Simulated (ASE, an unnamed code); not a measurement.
# A ladder of settings on NaH9C4O7 (P-1) (84 atoms)

Aim: see how far forces, energy, pressure and gap of NaH9C4O7 (P-1) (84 atoms) move when the settings change, and what each change costs. A setting counts as converged where the r.m.s. difference of forces stays under 1 % of the r.m.s. force.

Method: Kohn-Sham DFT, PBE+D3(BJ), PAW (set soft_2), plane waves, in the unnamed code.

### 1. Starting point

The cell holds 84 atoms: 4 Na, 36 H, 16 C and 28 O. Its edges and angles: a = 11.912 Å, b = 6.392 Å, c = 11.230 Å, α = 104.2°, β = 91.5°, γ = 100.2°. It derives from NaH9C4O7 (P-1), repeated 2×1×1. NaH9C4O7, space group P-1, structure from the Crystallography Open Database, 2 x 1 x 1 conventional cells; positions as listed; bonds to H set to neutron lengths (C-H 1.089, N-H 1.015, O-H 0.983, B-H 1.19 Å) where the listed ones are shorter.

### 2. Plane-wave single point

This run is the reference for what follows, at a cutoff of 420 eV.

The input, input.yaml:

```yaml
crystal:
  lattice:
    - [11.912, 0.0, 0.0]
    - [-1.13193, 6.29098, 0.0]
    - [-0.30376, -2.8479, 10.85864]
  atoms:
    - { symbol: Na, position: [0.12682, 0.03707, 0.42647] }
    - { symbol: Na, position: [0.37318, 0.96293, 0.57353] }
    - { symbol: H, position: [0.295, 0.755, 0.997] }
    - { symbol: H, position: [0.205, 0.245, 0.003] }
    - { symbol: H, position: [0.0359, 0.7937, 0.13392] }
    - { symbol: H, position: [0.4641, 0.2063, 0.86608] }
    - { symbol: H, position: [0.99105, 0.72007, 0.92481] }
    - { symbol: H, position: [0.50895, 0.27993, 0.07519] }
    - { symbol: H, position: [0.12464, 0.14254, 0.68192] }
    - { symbol: H, position: [0.37536, 0.85746, 0.31808] }
    - { symbol: H, position: [0.06746, 0.3303, 0.66215] }
    - { symbol: H, position: [0.43254, 0.6697, 0.33785] }
    - { symbol: H, position: [0.03585, 0.34127, 0.30547] }
    - { symbol: H, position: [0.46415, 0.65873, 0.69453] }
    - { symbol: H, position: [0.16274, 0.33686, 0.27197] }
    - { symbol: H, position: [0.33726, 0.66314, 0.72803] }
    - { symbol: H, position: [0.15262, 0.72954, 0.59468] }
    - { symbol: H, position: [0.34738, 0.27046, 0.40532] }
    - { symbol: H, position: [0.15972, 0.61376, 0.45087] }
    - { symbol: H, position: [0.34028, 0.38624, 0.54913] }
    - { symbol: C, position: [0.21845, 0.811, 0.14628] }
    - { symbol: C, position: [0.28155, 0.189, 0.85372] }
    - { symbol: C, position: [0.10715, 0.7828, 0.07538] }
    - { symbol: C, position: [0.39285, 0.2172, 0.92462] }
    - { symbol: C, position: [0.08035, 0.7339, 0.95486] }
    - { symbol: C, position: [0.41965, 0.2661, 0.04514] }
    - { symbol: C, position: [0.15335, 0.6893, 0.8482] }
    - { symbol: C, position: [0.34665, 0.3107, 0.1518] }
    - { symbol: O, position: [0.2224, 0.8601, 0.25839] }
    - { symbol: O, position: [0.2776, 0.1399, 0.74161] }
    - { symbol: O, position: [0.31035, 0.785, 0.08892] }
    - { symbol: O, position: [0.18965, 0.215, 0.91108] }
    - { symbol: O, position: [0.10425, 0.6407, 0.7431] }
    - { symbol: O, position: [0.39575, 0.3593, 0.2569] }
    - { symbol: O, position: [0.25975, 0.7022, 0.86799] }
    - { symbol: O, position: [0.24025, 0.2978, 0.13201] }
    - { symbol: O, position: [0.0646, 0.1718, 0.62989] }
    - { symbol: O, position: [0.4354, 0.8282, 0.37011] }
    - { symbol: O, position: [0.1121, 0.3376, 0.33969] }
    - { symbol: O, position: [0.3879, 0.6624, 0.66031] }
    - { symbol: O, position: [0.1757, 0.7532, 0.51489] }
    - { symbol: O, position: [0.3243, 0.2468, 0.48511] }
    - { symbol: Na, position: [0.62682, 0.03707, 0.42647] }
    - { symbol: Na, position: [0.87318, 0.96293, 0.57353] }
    - { symbol: H, position: [0.795, 0.755, 0.997] }
    - { symbol: H, position: [0.705, 0.245, 0.003] }
    - { symbol: H, position: [0.5359, 0.7937, 0.13392] }
    - { symbol: H, position: [0.9641, 0.2063, 0.86608] }
    - { symbol: H, position: [0.49105, 0.72007, 0.92481] }
    - { symbol: H, position: [0.00895, 0.27993, 0.07519] }
    - { symbol: H, position: [0.62464, 0.14254, 0.68192] }
    - { symbol: H, position: [0.87536, 0.85746, 0.31808] }
    - { symbol: H, position: [0.56746, 0.3303, 0.66215] }
    - { symbol: H, position: [0.93254, 0.6697, 0.33785] }
    - { symbol: H, position: [0.53585, 0.34127, 0.30547] }
    - { symbol: H, position: [0.96415, 0.65873, 0.69453] }
    - { symbol: H, position: [0.66274, 0.33686, 0.27197] }
    - { symbol: H, position: [0.83726, 0.66314, 0.72803] }
    - { symbol: H, position: [0.65262, 0.72954, 0.59468] }
    - { symbol: H, position: [0.84738, 0.27046, 0.40532] }
    - { symbol: H, position: [0.65972, 0.61376, 0.45087] }
    - { symbol: H, position: [0.84028, 0.38624, 0.54913] }
    - { symbol: C, position: [0.71845, 0.811, 0.14628] }
    - { symbol: C, position: [0.78155, 0.189, 0.85372] }
    - { symbol: C, position: [0.60715, 0.7828, 0.07538] }
    - { symbol: C, position: [0.89285, 0.2172, 0.92462] }
    - { symbol: C, position: [0.58035, 0.7339, 0.95486] }
    - { symbol: C, position: [0.91965, 0.2661, 0.04514] }
    - { symbol: C, position: [0.65335, 0.6893, 0.8482] }
    - { symbol: C, position: [0.84665, 0.3107, 0.1518] }
    - { symbol: O, position: [0.7224, 0.8601, 0.25839] }
    - { symbol: O, position: [0.7776, 0.1399, 0.74161] }
    - { symbol: O, position: [0.81035, 0.785, 0.08892] }
    - { symbol: O, position: [0.68965, 0.215, 0.91108] }
    - { symbol: O, position: [0.60425, 0.6407, 0.7431] }
    - { symbol: O, position: [0.89575, 0.3593, 0.2569] }
    - { symbol: O, position: [0.75975, 0.7022, 0.86799] }
    - { symbol: O, position: [0.74025, 0.2978, 0.13201] }
    - { symbol: O, position: [0.5646, 0.1718, 0.62989] }
    - { symbol: O, position: [0.9354, 0.8282, 0.37011] }
    - { symbol: O, position: [0.6121, 0.3376, 0.33969] }
    - { symbol: O, position: [0.8879, 0.6624, 0.66031] }
    - { symbol: O, position: [0.6757, 0.7532, 0.51489] }
    - { symbol: O, position: [0.8243, 0.2468, 0.48511] }
kpoints:
  mp_grid: { grid: [1, 2, 1] }
hamiltonian:
  xc: pbe
  dispersion: d3bj
scf:
  occupations: { method: gaussian, width: 0.025 }
output:
  forces: true
  stress: true
  populations: intrinsic
  dos:
    method: { smearing: { sigma: 0.15 } }
    de: 0.1
    projected: { site_lists: { C: [C], H: [H], Na: [Na], O: [O] } }
  eigenvalues: true
  write_density: true
  write_potential: true
  volumetric_format: npy
  elf: true
```

Launch:

```console
dft run input.yaml --threads 4 --pin off --max-ram 8192MiB --backend cpu --events-out ev --progress --plain --runs-dir out
```

Numbers of over 12 decimals in the logs are rounded to 6 here.

Log:

```text
Engine: dft, x86_64-unknown-linux-gnu
Pseudopotentials: kind: paw
Pseudopotential: Na, paw, valence charge 9, recommended cutoff 420 eV (normal), Na.paw
Pseudopotential: H, paw, valence charge 1, recommended cutoff 420 eV (normal), H.paw
Pseudopotential: C, paw, valence charge 4, recommended cutoff 420 eV (normal), C.paw
Pseudopotential: O, paw, valence charge 6, recommended cutoff 420 eV (normal), O.paw
[... 5 lines on functional and potentials left out ...]
Crystal: 84 atoms, lattice volume = 813.726 Å³
Basis set: ecut = 420 eV, 15905 PW (Γ), exchange–correlation on 160×90×160 points (8 copies of the dense FFT grid, shifted against one another)
Bands: 236, of which v1, the nominal top of the filled ones, is band 152 counted from 1 (151 counted from 0)
Symmetry: 4 space group operations
Space group: P-1 (ITA 2), of the structure as read, at distance tolerance 9.3e-5 Å
k-points: 2
[... 9 lines on functional and potentials left out ...]
Initial density: superposition of atomic densities (neutral atoms: chi_scale 0, normalization atom), corrected by the library's trained network
Initial wavefunctions: pseudopotential atomic-orbital guess
Functional: x = pbe(κ = 0.804, μ = 0.219515), c = pbe(β = 0.066725)
SCF iter   1: F=—  HF=-26434.174153 eV  |F-HF|=—  |Δ(HF+E_count)|=         —  Δρ=5.55e-3  dr2=6.43e-1  ethr=1.77e-3  ⟨swp⟩=6.0  Hψ=2120  notcnv=0  defer=36
preconditioner: auto → Resta (q_TF=auto, 2.315 Å⁻¹)  ε∞=2.5  [insulator: Δε(μ)=3.288 eV  Ē_g=18.474 eV  σ=0.025 eV  W_gap=1.00  n_scr=172 (ndim 8)  ℏωp=22.4 eV  f_vac=0.167  D(μ)=0.00/eV (n_scr^D=0)  ε∞_Penn≈2.5]
SCF iter   2: F=—  HF=-26433.973846 eV  |F-HF|=—  |Δ(HF+E_count)|=   2.00e-1  Δρ=3.05e-3  dr2=1.27e-1  ethr=2.11e-4  ⟨swp⟩=2.0  Hψ=573  notcnv=0  defer=160
SCF iter   3: F=—  HF=-26433.923997 eV  |F-HF|=—  |Δ(HF+E_count)|=   4.98e-2  Δρ=1.41e-3  dr2=2.76e-2  ethr=4.18e-5  ⟨swp⟩=2.0  Hψ=504  notcnv=0  defer=160
SCF iter   4: F=—  HF=-26433.915556 eV  |F-HF|=—  |Δ(HF+E_count)|=   8.44e-3  Δρ=6.92e-4  dr2=3.68e-3  ethr=9.07e-6  ⟨swp⟩=2.5  Hψ=748  notcnv=0  defer=160
SCF iter   5: F=—  HF=-26433.915366 eV  |F-HF|=—  |Δ(HF+E_count)|=   1.90e-4  Δρ=4.17e-4  dr2=1.33e-3  ethr=1.21e-6  ⟨swp⟩=2.0  Hψ=600  notcnv=0  defer=160
SCF iter   6: F=—  HF=-26433.915188 eV  |F-HF|=—  |Δ(HF+E_count)|=   1.78e-4  Δρ=1.25e-4  dr2=9.09e-5  ethr=4.37e-7  ⟨swp⟩=2.0  Hψ=600  notcnv=0  defer=160
SCF iter   7: F=—  HF=-26433.914499 eV  |F-HF|=—  |Δ(HF+E_count)|=   6.89e-4  Δρ=4.39e-5  dr2=1.38e-5  ethr=2.99e-8  ⟨swp⟩=2.0  Hψ=600  notcnv=0  defer=160
SCF iter   8: F=—  HF=-26433.914502 eV  |F-HF|=—  |Δ(HF+E_count)|=   3.61e-6  Δρ=1.42e-5  dr2=1.38e-6  ethr=4.55e-9  ⟨swp⟩=2.0  Hψ=572  notcnv=0  defer=160
SCF iter   9: F=—  HF=-26433.914504 eV  |F-HF|=—  |Δ(HF+E_count)|=   1.36e-6  Δρ=7.74e-6  dr2=3.74e-7  ethr=4.54e-10  ⟨swp⟩=2.0  Hψ=608  notcnv=0  defer=160
SCF iter  10: F=-26433.914504 eV  HF=-26433.914504 eV  |F-HF|=2.01e-8  |Δ(HF+E_count)|=   1.52e-7  Δρ=2.81e-6  dr2=5.91e-8  ethr=3.29e-11  ⟨swp⟩=16.5  Hψ=4463  notcnv=0
SCF 1 converged in 10 iterations: F = -26433.914504 eV  dr2 = 5.91e-8
  greatest PAW one-centre occupation: 0.999 electrons in one spin orbital (limit 2), on the Na atom at site 43 (counted from 0), in its partial waves of l = 0
SCF converged after 10 iterations
Free energy (F): -26433.914504 eV
Harris-Foulkes:  -26433.914504 eV  (|F-HF|=2.01e-8)
Internal energy: -26433.914504 eV  (E = F + TS)
E sigma→0 (E₀):  -26433.914504 eV
Fermi energy:    1.268339 eV
--- Per-component energies (eV) ---
  E_band       = -2884.286141
  E_kinetic    = 7349.473950
  E_local      = -24367.812621  (includes V_loc(G=0)·N_el)
  E_nonlocal   = 2315.373282
  E_hartree    = 8653.647739
  E_xc         = -3294.422843
  E_vxc        = -4177.966645  (∫ρ·V_xc dr)
  E_paw        = -7103.603709  (= ΣΔE_a)
  E_vpaw       = -1310.669277  (= ΣTr[D̂ρ^β])
  E_aug_tail   = 0.025727  (compensation charges beyond the density's cutoff)
  E_ewald      = -9980.920668
  E_disp       = -5.675362  (pairwise vdW)
  E_smearing   = -0.000000  (= −TS)
  E_closure    = -0.000000  (closes the sum)
  Σ components = -26433.914504   (vs F -26433.914504, Δ=0.00e0)
--- Forces (eV/Å), atoms counted from 1 ---
  atom   1  Na     0.02941173     0.05858230     0.08667298
  atom   2  Na    -0.02941173    -0.05858230    -0.08667298
  atom   3  H     -0.25885839    -0.05656083    -1.15402062
  atom   4  H      0.25885839     0.05656083     1.15402062
  atom   5  H     -0.01168445     0.19982785     0.18342922
  atom   6  H      0.01168445    -0.19982785    -0.18342922
  atom   7  H     -0.09402198    -0.02624507     0.03085660
  atom   8  H      0.09402198     0.02624507    -0.03085660
  atom   9  H      0.19494079     0.04972391    -0.09461215
  atom  10  H     -0.19494079    -0.04972391     0.09461215
  atom  11  H      0.11414614    -0.06719518    -0.08568077
  atom  12  H     -0.11414614     0.06719518     0.08568077
  atom  13  H     -0.14787269     0.05744226    -0.22071257
  atom  14  H      0.14787269    -0.05744226     0.22071257
[...]
atom  83  O      0.02405339     0.62800398     0.18177367
  atom  84  O     -0.02405339    -0.62800398    -0.18177367
  max |Σ_I F_I| component: 4.16e-16 eV/Å
--- Stress (GPa, compression-positive) ---
        1.983915      -0.026669       0.567543
       -0.026669      -0.181763      -0.302050
        0.567541      -0.302051       4.861373
  P = ⅓ Tr σ = 2.2212 GPa (22.212 kbar)
--- Band table (eV) ---
  k-point 0: bands = ["-48.0568", "-48.0560", "-48.0559", "-48.0551", [... 220 levels ...], "12.7475", "12.7769", "12.8753", "12.9458", "12.9569", "12.9701", "12.9860", "13.1348", "13.1434", "13.2122", "13.2733", "13.3224"]
  k-point 1: bands = ["-48.0568", "-48.0560", "-48.0559", "-48.0551", [... 220 levels ...], "12.8096", "12.8610", "12.8777", "12.8892", "12.9787", "13.0240", "13.1054", "13.1057", "13.2210", "13.2635", "13.2994", "13.3699"]
--- intrinsic populations: 84 sites ---
  site symbol       q [e]
     0     Na      8.2342
     1     Na      8.2342
     2      H      0.6316
[...]
83      O      6.8189
  spilling = -0.000000 (of n_electrons = 304.000000)
```

Wall time 9.1 s (4 threads of Intel Xeon Platinum 8488C (Sapphire Rapids), shared host); peak memory 2 GiB; 34 s of CPU time.

Reading the cycles: dr2 is the Hartree energy of the density residual (eV), the measure of convergence; HF is the Harris–Foulkes estimate of the energy, which meets the free energy F at convergence.

Read from the output:

```
free energy                                      : -26433.9145 eV
free energy per atom                             : -314.6895 eV/atom
SCF cycles                                       : 10
pressure                                         : 2.221 GPa
r.m.s. force component                           : 0.4718 eV/Å
longest force                                    : 1.486 eV/Å
Fermi energy                                     : 1.268 eV
gap (highest filled to lowest empty level) : 3.093 eV
```

The r.m.s. force component of 0.47 eV/Å and the pressure of 2.2 GPa set the scale for the differences below.

### 3. Γ point alone

Dropping to Γ tests how far the cell itself samples the zone.

input.yaml, the sections that differ from step 2:

```yaml
kpoints:
  mp_grid: { grid: [1, 1, 1] }
output:
  forces: true
  stress: true
  populations: true
  dos:
    method: { smearing: { sigma: 0.1 } }
    de: 0.1
    projected: { site_lists: { C: [C], H: [H], Na: [Na], O: [O] } }
  eigenvalues: true
# crystal, hamiltonian, scf: as in step 2
```

Log:

```text
[...]
Crystal: 84 atoms, lattice volume = 813.726 Å³
Basis set: ecut = 420 eV, 15905 PW (Γ), exchange–correlation on 160×90×160 points (8 copies of the dense FFT grid, shifted against one another)
Bands: 236, of which v1, the nominal top of the filled ones, is band 152 counted from 1 (151 counted from 0)
Symmetry: 4 space group operations
[...]
k-points: 1
[...]
SCF iter   1: F=—  HF=-26433.957875 eV  |F-HF|=—  |Δ(HF+E_count)|=         —  Δρ=5.62e-3  dr2=6.47e-1  ethr=1.77e-3  ⟨swp⟩=7.0  Hψ=1176  notcnv=0
[...]
SCF iter  10: F=-26433.697045 eV  HF=-26433.697045 eV  |F-HF|=1.17e-8  |Δ(HF+E_count)|=   1.51e-7  Δρ=2.62e-6  dr2=5.12e-8  ethr=3.29e-11  ⟨swp⟩=12.0  Hψ=1705  notcnv=0
SCF 1 converged in 10 iterations: F = -26433.697045 eV  dr2 = 5.12e-8
[...]
SCF converged after 10 iterations
Free energy (F): -26433.697045 eV
[...]
Internal energy: -26433.697045 eV  (E = F + TS)
E sigma→0 (E₀):  -26433.697045 eV
Fermi energy:    1.268727 eV
[...]
--- Forces (eV/Å), atoms counted from 1 ---
  atom   1  Na     0.03004857     0.06095638     0.08654347
  atom   2  Na    -0.03004857    -0.06095638    -0.08654347
  atom   3  H     -0.25820874    -0.05614106    -1.15086651
  atom   4  H      0.25820874     0.05614106     1.15086651
  atom   5  H     -0.01128160     0.20124817     0.18220961
  atom   6  H      0.01128160    -0.20124817    -0.18220961
  atom   7  H     -0.12247486    -0.02728886     0.02989306
  atom   8  H      0.12247486     0.02728886    -0.02989306
  atom   9  H      0.19843119     0.04849151    -0.09340473
  atom  10  H     -0.19843119    -0.04849151     0.09340473
  atom  11  H      0.11767074    -0.09368501    -0.10327876
  atom  12  H     -0.11767074     0.09368501     0.10327876
  atom  13  H     -0.13892559     0.06001448    -0.21640247
  atom  14  H      0.13892559    -0.06001448     0.21640247
[...]
atom  83  O      0.01987622     0.63153300     0.17938957
  atom  84  O     -0.01987622    -0.63153300    -0.17938957
  max |Σ_I F_I| component: 8.60e-16 eV/Å
--- Stress (GPa, compression-positive) ---
        1.899202      -0.087817       0.573907
       -0.087816       0.029346      -0.322557
        0.573905      -0.322557       4.873345
  P = ⅓ Tr σ = 2.2673 GPa (22.673 kbar)
--- Band table (eV) ---
[...]
--- Löwdin populations: 84 sites ---
  site symbol       q [e]
     0     Na      8.2253
     1     Na      8.2253
     2      H      0.6240
[...]
83      O      6.7450
  spilling = 0.010119 (of n_electrons = 304.000000)
```

Run time: 4.6 s. Hardware: 4 threads; peak memory 0.98 GiB.

Forces differ from the reference by 23 meV/Å r.m.s., 4.9 % of their size, over a tolerance of 1 %; the energy by +2.6 meV/atom and the pressure by +0.046 GPa. The setting is coarser than the default on purpose.

### 4. Own harder PAW set (930 eV)

The potentials are swapped, which tests an error that a higher cutoff doesn't remove. Both sets freeze the same number of core electrons. Besides, the cutoff goes from 420 to 930 eV.

This step: Kohn-Sham DFT, PBE+D3(BJ), PAW (dft set), plane waves (unnamed code).

input.yaml, the sections that differ from step 3:

```yaml
kpoints:
  mp_grid: { grid: [1, 2, 1] }
hamiltonian:
  xc: pbe
  dispersion: d3bj
  pseudopotentials: { kind: paw, source: dft }
output:
  forces: true
  stress: true
  populations: true
  dos:
    method: { smearing: { sigma: 0.15 } }
    de: 0.1
    projected: { site_lists: { C: [C], H: [H], Na: [Na], O: [O] } }
  eigenvalues: true
# crystal, scf: as in step 3
```

Log:

```text
[...]
Crystal: 84 atoms, lattice volume = 813.726 Å³
Basis set: ecut = 930 eV, 52371 PW (Γ), exchange–correlation on 270×144×250 points (8 copies of the dense FFT grid, shifted against one another)
Bands: 236, of which v1, the nominal top of the filled ones, is band 152 counted from 1 (151 counted from 0)
Symmetry: 4 space group operations
[...]
k-points: 2
[...]
SCF iter   1: F=—  HF=-26479.389432 eV  |F-HF|=—  |Δ(HF+E_count)|=         —  Δρ=1.26e-1  dr2=1.19e2  ethr=3.10e-3  ⟨swp⟩=6.0  Hψ=2151  notcnv=0  defer=56
[...]
SCF iter  11: F=—  HF=-26434.243647 eV  |F-HF|=—  |Δ(HF+E_count)|=   5.27e-6  Δρ=8.24e-6  dr2=4.72e-7  ethr=1.84e-9  ⟨swp⟩=2.0  Hψ=608  notcnv=0  defer=160
SCF iter  12: F=-26434.243647 eV  HF=-26434.243647 eV  |F-HF|=7.72e-8  |Δ(HF+E_count)|=   6.42e-7  Δρ=3.16e-6  dr2=6.17e-8  ethr=3.29e-11  ⟨swp⟩=17.5  Hψ=4064  notcnv=0
SCF 1 converged in 12 iterations: F = -26434.243647 eV  dr2 = 6.17e-8
[...]
SCF converged after 12 iterations
Free energy (F): -26434.243647 eV
[...]
Internal energy: -26434.243647 eV  (E = F + TS)
E sigma→0 (E₀):  -26434.243647 eV
Fermi energy:    1.234184 eV
[...]
Σ components = -26434.243647   (vs F -26434.243647, Δ=0.00e0)
--- Forces (eV/Å), atoms counted from 1 ---
  atom   1  Na     0.02901675     0.05875214     0.08582167
  atom   2  Na    -0.02901675    -0.05875214    -0.08582167
  atom   3  H     -0.26009774    -0.05735615    -1.15452215
  atom   4  H      0.26009774     0.05735615     1.15452215
[...]
atom  84  O     -0.01746551    -0.60699351    -0.18683284
  max |Σ_I F_I| component: 1.11e-16 eV/Å
--- Stress (GPa, compression-positive) ---
        1.966251      -0.024796       0.561435
       -0.024796      -0.197324      -0.298811
        0.561435      -0.298811       4.808899
  P = ⅓ Tr σ = 2.1926 GPa (21.926 kbar)
--- Band table (eV) ---
[...]
--- Löwdin populations: 84 sites ---
  site symbol       q [e]
     0     Na      8.2332
     1     Na      8.2332
     2      H      0.6234
[...]
83      O      6.7397
  spilling = 0.010243 (of n_electrons = 304.000000)
```

The job ended after 32 s (4 threads; peak memory 6.3 GiB; 2 min of CPU time).

Keys that differ from the reference: hamiltonian.pseudopotentials.kind = "paw" and hamiltonian.pseudopotentials.source = "dft".

Forces differ from the reference by 8.9 meV/Å r.m.s., 1.9 % of their size; the pressure by -0.029 GPa. It took 32 s and 12 cycles; the reference's time can't be set against it, since the two runs asked for unlike analyses.

[end of part 1 of 3]

[Logs are printed without paths, hosts, clocks, repeated set-up lines and the standing remarks that a program may print on its own settings, such as how far it seeks lower states.]

[Hosts, paths, dates, database ids (printed as entryN), source tags and the programs' standing remarks are cut or masked in the printed files.]
